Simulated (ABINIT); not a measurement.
## GaAs (F-43m): G0W0 with and without spin-orbit coupling

Is the spin-orbit change of the gap of GaAs (F-43m) the same in DFT and in GW?

Calculated with ABINIT 10.8.3; PBE and many-body steps on it, plane waves.

**The experiments to reproduce.**

- Gap 1.51 eV: band-edge emission energy from PL (direct gap at Gamma); photoluminescence, 633 nm excitation; 77 K; bulk crystal (MBE GaAs matrix around a thin InAs wetting layer on semi-insulating GaAs (100)) (“Photoluminescence of InAs/GaAs quantum dots under direct two-photon excitation”, 2020, pmc:7331710).

- Gap 1.412 ± 0.01 eV: direct gap E0 at Gamma from ellipsometry; variable-angle spectroscopic ellipsometry, parametric critical-point fit; 300 K; bulk crystal (semi-insulating GaAs(001) reference substrate with native oxide) (“Evidence of valence band perturbations in GaAsN/GaAs(001): A combined variable-angle spectroscopic ellipsometry and modulated photoreflectance investigation”, 2008, arxiv:0805.2212).

- Gap 1.42 eV: band-edge photoluminescence emission energy of the GaAs substrate; time-integrated photoluminescence; 300 K; bulk crystal ((001) GaAs substrate beneath GaBiAs epilayers) (“Investigation of the anisotropic electron g factor as a probe of the electronic structure of GaBixAs1-x/GaAs epilayers”, 2014, arxiv:1409.8467).

- Gap 1.418 ± 0.005 eV: direct gap E0 at Gamma from PR; modulated photoreflectance, low-field lineshape fit; 300 K; bulk crystal (semi-insulating GaAs(001) reference substrate) (“Evidence of valence band perturbations in GaAsN/GaAs(001): A combined variable-angle spectroscopic ellipsometry and modulated photoreflectance investigation”, 2008, arxiv:0805.2212).

### Step 1. Set-up

It takes space group F-43m (No. 216, cubic). Conventional cell: a = 5.654 Å, b = 5.654 Å, c = 5.654 Å, α = 90.00°, β = 90.00°, γ = 90.00°. Nearest to Ga lie 4 As at 2.45 Å. Nearest to As lie 4 Ga at 2.45 Å. Farther neighbours are not listed.

The cell and positions come from the Crystallography Open Database and are kept as given unless a step says otherwise.

### Step 2. Empty states on the mesh, 4×4×4 mesh, 119 bands

This step: ABINIT 10.8.3; DFT, PBE, plane waves, norm-conserving pseudopotentials.

The sums over transitions need many empty states on a uniform mesh; this step solves for them.

run.abi reads:

```
acell 3*1.0 Angstrom
rprim 
  0.000000000000 2.826850000000 2.826850000000
  2.826850000000 0.000000000000 2.826850000000
  2.826850000000 2.826850000000 -0.000000000000
ntypat 2
znucl 31 33
natom 2
typat 1 2
xred 
  0.000000000000 0.000000000000 0.000000000000
  0.250000000000 0.250000000000 0.250000000000
pp_dirpath "pseudos"
pseudos "Ga.upf, As.upf"
ecut 45
ngkpt 4 4 4
nshiftk 1
shiftk 0 0 0
kptopt 1
chksymbreak 0
iscf -2
irdden 1
istwfk *1
nband 119
nbdbuf 10
tolwfr 1e-09
nstep 60
prtvol 0
indata_prefix "in"
outdata_prefix "out"
tmpdata_prefix "tmp"
```

Run with:

```sh
$ OMP_NUM_THREADS=1 mpirun -n 4 abinit run.abi > log
```

Numbers of over 12 decimals in the logs are rounded to 6 here.

What it wrote:

```text
.Version 10.8.3 of ABINIT. v10.8.2 released Aug 2026.

 Symmetries : space group F-4 3 m (#216); Bravais cF (face-center cubic)
[... echo of the input left out ...]
== DATASET  1 ==================================================================
-   mpi_nproc: 4, omp_nthreads: 1 (-1 if OMP is not activated)

--- !DatasetInfo
iteration_state: {dtset: 1, }
dimensions: {natom: 2, nkpt: 8, mband: 119, nsppol: 1, nspinor: 1, nspden: 1, mpw: 4477, }
cutoff_energies: {ecut:  45.0, pawecutdg:  -1.0, }
[...]
3.02196    3.05490    3.11383    3.11383    3.11383    3.11989    3.11989    3.18360
   3.18360    3.18360    3.23255    3.23255    3.23255    3.26712    3.26712    3.26712
   3.27129    3.27129    3.31827    3.31827    3.31827    3.36094    3.38255
 prteigrs : prtvol=0 or 1, do not print more k-points.

== END DATASET(S) ==============================================================
================================================================================

 -outvars: echo values of variables after computation  --------
            nband         119
             nkpt           8
          spgroup         216
 [... the other variables as echoed above ...]

 Calculation completed.
```

Run time: 42 s. Hardware: 4 MPI ranks of Intel Xeon Platinum 8375C at 2.90GHz (Ice Lake), shared host; peak memory 0.39 GiB.

Numbers from this step:

```yaml
gap: 0.5078 eV
k_of_the_valence_top: 0, 0, 0
k_of_the_conduction_bottom: 0, 0, 0
least_direct_gap: 0.5078 eV
k_points_computed: 8
lowest_point_of_the_top_converged_band_above_the_valence_top: 79.6681 eV
```

On this mesh the gap is 0.508 eV.

The density comes from a self-consistent run that is not shown.

### Step 3. Screening, 4×4×4 mesh, 109 bands, screening to 149.7 eV

The RPA dielectric matrix is built and inverted for each q.

This step: RPA screening on PBE, plane waves, norm-conserving pseudopotentials.

Edit run.abi of step 2 so:

```diff
@@ -20,10 +20,11 @@
 chksymbreak 0
-iscf -2
-irdden 1
 istwfk *1
-nband 119
-nbdbuf 10
-tolwfr 1e-09
-nstep 60
-prtvol 0
+occopt 1
+irdwfk 1
+optdriver 3
+nband 109
+ecuteps 5.5
+inclvkb 0
+awtr 1
+symchi 1
 indata_prefix "in"
```

What it wrote:

```text
.Version 10.8.3 of ABINIT. v10.8.2 released Aug 2026.

 Symmetries : space group F-4 3 m (#216); Bravais cF (face-center cubic)
[... echo of the input left out ...]
== DATASET  1 ==================================================================
-   mpi_nproc: 4, omp_nthreads: 1 (-1 if OMP is not activated)

--- !DatasetInfo
iteration_state: {dtset: 1, }
dimensions: {natom: 2, nkpt: 8, mband: 109, nsppol: 1, nspinor: 1, nspden: 1, mpw: 4477, }
cutoff_energies: {ecut:  45.0, pawecutdg:  -1.0, }
electrons: {nelect:   4.40000000E+01, charge:   0.00000000E+00, occopt:   1.00000000E+00, tsmear:   1.00000000E-02, }

 SCREENING: Calculation of the susceptibility and dielectric matrices

 Based on a program developped by R.W. Godby, V. Olevano, G. Onida, and L. Reining.
 Incorporated in ABINIT by V. Olevano, G.-M. Rignanese, and M. Torrent.
.Using double precision arithmetic ; gwpc =  8

[... cell and pseudopotentials left out ...]
--------------------------------------------------------------------------------

 ==== K-mesh for the wavefunctions ====
 Number of points in the irreducible wedge :     8
[... list of points left out ...]
 Together with 24 symmetry operations and time-reversal symmetry
 yields    64 points in the full Brillouin Zone.

 ==== Q-mesh for the screening function ====
 Number of points in the irreducible wedge :     8
[... list of points left out ...]
 Together with 24 symmetry operations and time-reversal symmetry
 yields    64 points in the full Brillouin Zone.

 setmesh: FFT mesh size selected  =    32x   32x   32
          total number of points  =        32768

 vcoul_init : cutoff-mode = AUXILIARY_FUNCTION
 q-points for optical limit:   1
     1)      0.000010    0.000020    0.000030

- screening: taking advantage of time-reversal symmetry
- Maximum band index for partially occupied states nbvw = 22
- Remaining bands to be divided among processors   nbcw = 87
- Number of bands treated by each node ~21

 Number of electrons calculated from density =   44.0000; Expected =   44.0000
 average of density, n =  0.144317
 r_s =    1.1827
 omega_plasma =   36.6450 [eV]

 calculating chi0 at frequencies [eV] :
  1    0.000000E+00    0.000000E+00
  2    0.000000E+00    3.664498E+01

--------------------------------------------------------------------------------
  q-point number  1        q = ( 0.000000, 0.000000, 0.000000) [r.l.u.]
--------------------------------------------------------------------------------
[... chi0 elements left out ...]
 For q-point:  0.000010 0.000020 0.000030
  dielectric constant = 173.1680
  dielectric constant without local fields = 184.0169

  Average fulfillment of the sum rule on Im[epsilon] for q-point    1 :     33.41  [%]
[... wings left out ...]
  q-point number  2        q = ( 0.250000, 0.000000, 0.000000) [r.l.u.]
--------------------------------------------------------------------------------
[... chi0 elements left out ...]
  Average fulfillment of the sum rule on Im[epsilon] for q-point    2 :     39.21  [%]

 [... 6 further q-points ...]
```

It took 44 s on 4 MPI ranks; peak memory 1.1 GiB.

Numbers from this step:

| Quantity | Value |
| --- | --- |
| ε∞ with local fields, on this mesh, along the program's q direction | 173.2 |
| the same without local fields | 184.0 |
| plasma frequency | 36.65 eV |
| plane waves in the screening matrix | 169 |

Local fields lower ε∞ by 6 %. The value itself is an artefact of the mesh, where one narrow direct gap carries too much weight.

### Step 4. Scalar-relativistic

The self-energy is evaluated for the states that the input lists, and the levels follow from it, in one-shot runs by the linearised quasiparticle equation.

This step: G0W0 on PBE, plane waves, norm-conserving pseudopotentials.

Edit run.abi of step 3 so:

```diff
@@ -23,8 +23,15 @@
 irdwfk 1
-optdriver 3
+optdriver 4
 nband 109
+gwcalctyp 0
+ecutsigx 45
+symsigma 1
+nkptgw 1
+kptgw 
+  0.0000000000 0.0000000000 0.0000000000
+bdgw 
+  20 26
 ecuteps 5.5
-inclvkb 0
-awtr 1
-symchi 1
+irdscr 1
+ppmodel 1
 indata_prefix "in"
```

What it wrote:

```text
.Version 10.8.3 of ABINIT. v10.8.2 released Aug 2026.

 Symmetries : space group F-4 3 m (#216); Bravais cF (face-center cubic)
[... echo of the input left out ...]
== DATASET  1 ==================================================================
-   mpi_nproc: 4, omp_nthreads: 1 (-1 if OMP is not activated)

--- !DatasetInfo
iteration_state: {dtset: 1, }
dimensions: {natom: 2, nkpt: 8, mband: 109, nsppol: 1, nspinor: 1, nspden: 1, mpw: 4477, }
cutoff_energies: {ecut:  45.0, pawecutdg:  -1.0, }
electrons: {nelect:   4.40000000E+01, charge:   0.00000000E+00, occopt:   1.00000000E+00, tsmear:   1.00000000E-02, }

 SIGMA: Calculation of the GW corrections

 Based on a program developped by R.W. Godby, V. Olevano, G. Onida, and L. Reining.
 Incorporated in ABINIT by V. Olevano, G.-M. Rignanese, and M. Torrent.
.Using double precision arithmetic ; gwpc =  8

[... cell and pseudopotentials left out ...]
--------------------------------------------------------------------------------

 ==== K-mesh for the wavefunctions ====
 Number of points in the irreducible wedge :     8
[... list of points left out ...]
 Together with 24 symmetry operations and time-reversal symmetry
 yields    64 points in the full Brillouin Zone.

 ==== Q-mesh for screening function ====
 Number of points in the irreducible wedge :     8
[... list of points left out ...]
 Together with 24 symmetry operations and time-reversal symmetry
 yields    64 points in the full Brillouin Zone.

 vcoul_init : cutoff-mode = AUXILIARY_FUNCTION
 q-points for optical limit:   1
     1)      0.000010    0.000020    0.000030
 setmesh: FFT mesh size selected  =    45x   45x   45
          total number of points  =        91125

 Number of electrons calculated from density =   44.0000; Expected =   44.0000
 average of density, n =  0.144317
 r_s =    1.1827
 omega_plasma =   36.6450 [eV]

 === KS Band Gaps ===
  >>>> For spin  1
   Minimum direct gap =   0.5078 [eV], located at k-point      :   0.0000  0.0000  0.0000
   Fundamental gap    =   0.5078 [eV], Top of valence bands at :   0.0000  0.0000  0.0000
                                       Bottom of conduction at :   0.0000  0.0000  0.0000
 SIGMA fundamental parameters:
 PLASMON POLE MODEL  1
 number of plane-waves for SigmaX                 4477
 number of plane-waves for SigmaC and W            169
 number of plane-waves for wavefunctions          4477
 number of bands                                   109
 number of independent spin polarizations            1
 number of spinorial components                      1
 number of k-points in IBZ                           8
 number of q-points in IBZ                           8
 number of symmetry operations                      24
 number of k-points in BZ                           64
 number of q-points in BZ                           64
 number of frequencies for dSigma/dE                 9
 frequency step for dSigma/dE [eV]                0.25
 number of omega for Sigma on real axis              0
 max omega for Sigma on real axis  [eV]           0.00
 zcut for avoiding poles [eV]                     0.10

 EPSILON^-1 parameters (SCR file):
 dimension of the eps^-1 matrix on file            169
 dimension of the eps^-1 matrix used               169
 number of plane-waves for wavefunctions          4477
 number of bands                                   109
 number of q-points in IBZ                           8
 number of frequencies                               2
 number of real frequencies                          1
 number of imag frequencies                          1

 matrix elements of self-energy operator (all in [eV])

 Perturbative Calculation

--- !SelfEnergy_ee
iteration_state: {dtset: 1, }
kpoint     : [   0.000,    0.000,    0.000, ]
spin       : 1
KS_gap     :    0.508
QP_gap     :    1.141
Delta_QP_KS:    0.634
data: !SigmaeeData |
     Band     E0 <VxcDFT>   SigX SigC(E0)      Z dSigC/dE  Sig(E)    E-E0       E
       20   5.666 -14.357 -16.013   1.215   0.804  -0.244 -14.712  -0.355   5.311
       21   5.666 -14.357 -16.013   1.215   0.804  -0.244 -14.712  -0.355   5.311
       22   5.666 -14.357 -16.013   1.215   0.804  -0.244 -14.712  -0.355   5.311
       23   6.174 -14.700 -10.607  -3.747   0.808  -0.238 -14.421   0.279   6.453
       24   9.403 -11.528  -7.015  -4.305   0.807  -0.239 -11.360   0.168   9.571
       25   9.403 -11.528  -7.015  -4.305   0.807  -0.239 -11.360   0.168   9.571
       26   9.403 -11.528  -7.015  -4.305   0.807  -0.239 -11.360   0.168   9.571

== END DATASET(S) ==============================================================
================================================================================

 -outvars: echo values of variables after computation  --------
           etotal      0.0000000000E+00
            nband         109
             nkpt           8
          spgroup         216
 [... the other variables as echoed above ...]

 Calculation completed.
```

It took 6.8 s on 4 MPI ranks; peak memory 0.87 GiB.

Numbers from this step:

```yaml
g0w0_gap_on_the_points_computed: 1.142 eV
starting_gap_on_the_mesh: 0.5078 eV
k_of_the_valence_top: 0, 0, 0
k_of_the_conduction_bottom: 0, 0, 0
z_at_the_valence_top: 0.804
z_at_the_conduction_bottom: 0.808
least_direct_g0w0_gap_on_the_computed_points: 1.142 eV
```

The gap on the mesh goes from 0.51 eV to 1.14 eV, a correction of +0.63 eV.

### Step 5. Empty states on the mesh, 4×4×4 mesh, 238 bands

This step: DFT, PBE with spin-orbit coupling, plane waves, norm-conserving pseudopotentials.

Edit run.abi of step 4 so:

```diff
@@ -15,2 +15,3 @@
 ecut 45
+nspinor 2
 ngkpt 4 4 4
@@ -20,18 +21,10 @@
 chksymbreak 0
+iscf -2
+irdden 1
 istwfk *1
-occopt 1
-irdwfk 1
-optdriver 4
-nband 109
-gwcalctyp 0
-ecutsigx 45
-symsigma 1
-nkptgw 1
-kptgw 
-  0.0000000000 0.0000000000 0.0000000000
-bdgw 
-  20 26
-ecuteps 5.5
-irdscr 1
-ppmodel 1
+nband 238
+nbdbuf 20
+tolwfr 1e-09
+nstep 60
+prtvol 0
 indata_prefix "in"
```

What it wrote:

```text
.Version 10.8.3 of ABINIT. v10.8.2 released Aug 2026.

 Symmetries : space group F-4 3 m (#216); Bravais cF (face-center cubic)
[... echo of the input left out ...]
== DATASET  1 ==================================================================
-   mpi_nproc: 4, omp_nthreads: 1 (-1 if OMP is not activated)

--- !DatasetInfo
iteration_state: {dtset: 1, }
dimensions: {natom: 2, nkpt: 8, mband: 238, nsppol: 1, nspinor: 2, nspden: 1, mpw: 4477, }
cutoff_energies: {ecut:  45.0, pawecutdg:  -1.0, }
[...]
3.23431    3.23431    3.26713    3.26713    3.26713    3.26713    3.26713    3.26713
   3.27140    3.27140    3.27140    3.27140    3.31828    3.31828    3.31828    3.31828
   3.31829    3.31829    3.36073    3.36119    3.37666    3.38276
 prteigrs : prtvol=0 or 1, do not print more k-points.

== END DATASET(S) ==============================================================
================================================================================

 -outvars: echo values of variables after computation  --------
            nband         238
             nkpt           8
          spgroup         216
 [... the other variables as echoed above ...]

 Calculation completed.
```

Wall time 4.4 min (4 MPI ranks); peak memory 0.69 GiB; 17 min of CPU time.

Numbers from this step:

- gap: 0.4016 eV
- k of the valence top: 0, 0, 0
- k of the conduction bottom: 0, 0, 0
- least direct gap: 0.4016 eV
- k points computed: 8
- lowest point of the top converged band, above the valence top: 79.5596 eV

On this mesh the gap is 0.402 eV.

The density comes from a self-consistent run that is not shown, made with spin-orbit coupling and fully relativistic files.

### Step 6. Screening, 4×4×4 mesh, 218 bands, screening to 149.7 eV

This step: RPA screening on PBE with spin-orbit coupling, plane waves, norm-conserving pseudopotentials.

Edit run.abi of step 5 so:

```diff
@@ -21,10 +21,11 @@
 chksymbreak 0
-iscf -2
-irdden 1
 istwfk *1
-nband 238
-nbdbuf 20
-tolwfr 1e-09
-nstep 60
-prtvol 0
+occopt 1
+irdwfk 1
+optdriver 3
+nband 218
+ecuteps 5.5
+inclvkb 0
+awtr 1
+symchi 1
 indata_prefix "in"
```

What it wrote:

```text
.Version 10.8.3 of ABINIT. v10.8.2 released Aug 2026.

 Symmetries : space group F-4 3 m (#216); Bravais cF (face-center cubic)
[... echo of the input left out ...]
== DATASET  1 ==================================================================
-   mpi_nproc: 4, omp_nthreads: 1 (-1 if OMP is not activated)

--- !DatasetInfo
iteration_state: {dtset: 1, }
dimensions: {natom: 2, nkpt: 8, mband: 218, nsppol: 1, nspinor: 2, nspden: 1, mpw: 4477, }
cutoff_energies: {ecut:  45.0, pawecutdg:  -1.0, }
electrons: {nelect:   4.40000000E+01, charge:   0.00000000E+00, occopt:   1.00000000E+00, tsmear:   1.00000000E-02, }

 SCREENING: Calculation of the susceptibility and dielectric matrices

 Based on a program developped by R.W. Godby, V. Olevano, G. Onida, and L. Reining.
 Incorporated in ABINIT by V. Olevano, G.-M. Rignanese, and M. Torrent.
.Using double precision arithmetic ; gwpc =  8

[... cell and pseudopotentials left out ...]
--------------------------------------------------------------------------------

 ==== K-mesh for the wavefunctions ====
 Number of points in the irreducible wedge :     8
[... list of points left out ...]
 Together with 24 symmetry operations and time-reversal symmetry
 yields    64 points in the full Brillouin Zone.

 ==== Q-mesh for the screening function ====
 Number of points in the irreducible wedge :     8
[... list of points left out ...]
 Together with 24 symmetry operations and time-reversal symmetry
 yields    64 points in the full Brillouin Zone.

 setmesh: FFT mesh size selected  =    32x   32x   32
          total number of points  =        32768

 vcoul_init : cutoff-mode = AUXILIARY_FUNCTION
 q-points for optical limit:   1
     1)      0.000010    0.000020    0.000030

- screening: taking advantage of time-reversal symmetry
- Maximum band index for partially occupied states nbvw = 44
- Remaining bands to be divided among processors   nbcw = 174
- Number of bands treated by each node ~43

 Number of electrons calculated from density =   44.0000; Expected =   44.0000
 average of density, n =  0.144317
 r_s =    1.1827
 omega_plasma =   36.6450 [eV]

 calculating chi0 at frequencies [eV] :
  1    0.000000E+00    0.000000E+00
  2    0.000000E+00    3.664498E+01

--------------------------------------------------------------------------------
  q-point number  1        q = ( 0.000000, 0.000000, 0.000000) [r.l.u.]
--------------------------------------------------------------------------------
[... chi0 elements left out ...]
 For q-point:  0.000010 0.000020 0.000030
  dielectric constant = 241.4606
  dielectric constant without local fields = 256.0324

  Average fulfillment of the sum rule on Im[epsilon] for q-point    1 :     33.42  [%]
[... wings left out ...]
  q-point number  2        q = ( 0.250000, 0.000000, 0.000000) [r.l.u.]
--------------------------------------------------------------------------------
[... chi0 elements left out ...]
  Average fulfillment of the sum rule on Im[epsilon] for q-point    2 :     39.31  [%]

 [... 6 further q-points ...]
```

Wall time 9.6 min (4 MPI ranks); peak memory 3.5 GiB; 38 min of CPU time.

This step gave:

```yaml
eps_infinity_with_local_fields_on_this_mesh_along_the_program_s_q_direction: 241.5
the_same_without_local_fields: 256.0
plasma_frequency: 36.65 eV
plane_waves_in_the_screening_matrix: 169
```

(Continued in part 2 of 2.)

[Paths, hosts, dates, memory and timing lines, banners, echoed tables and standing remarks are left out of the program output.]

[Logs are printed without paths, hosts, clocks, repeated set-up lines and the standing remarks that a program may print on its own settings, such as how far it seeks lower states.]

[Runs of the session that timed out or met a known fault of the program may be left out.]

[Hosts, paths, dates, database ids (printed as entryN), source tags and the programs' standing remarks are cut or masked in the printed files.]

[G0W0 gaps are taken among the corrected bands and points alone; a level outside them can change the order at an edge.]

[Where the unnamed code stands beside ABINIT at settings called matched, ABINIT's density can come from a denser mesh and the files from another edition; pairs whose starting gaps differed by over 0.03 eV were left out, so agreement reads better than it is.]
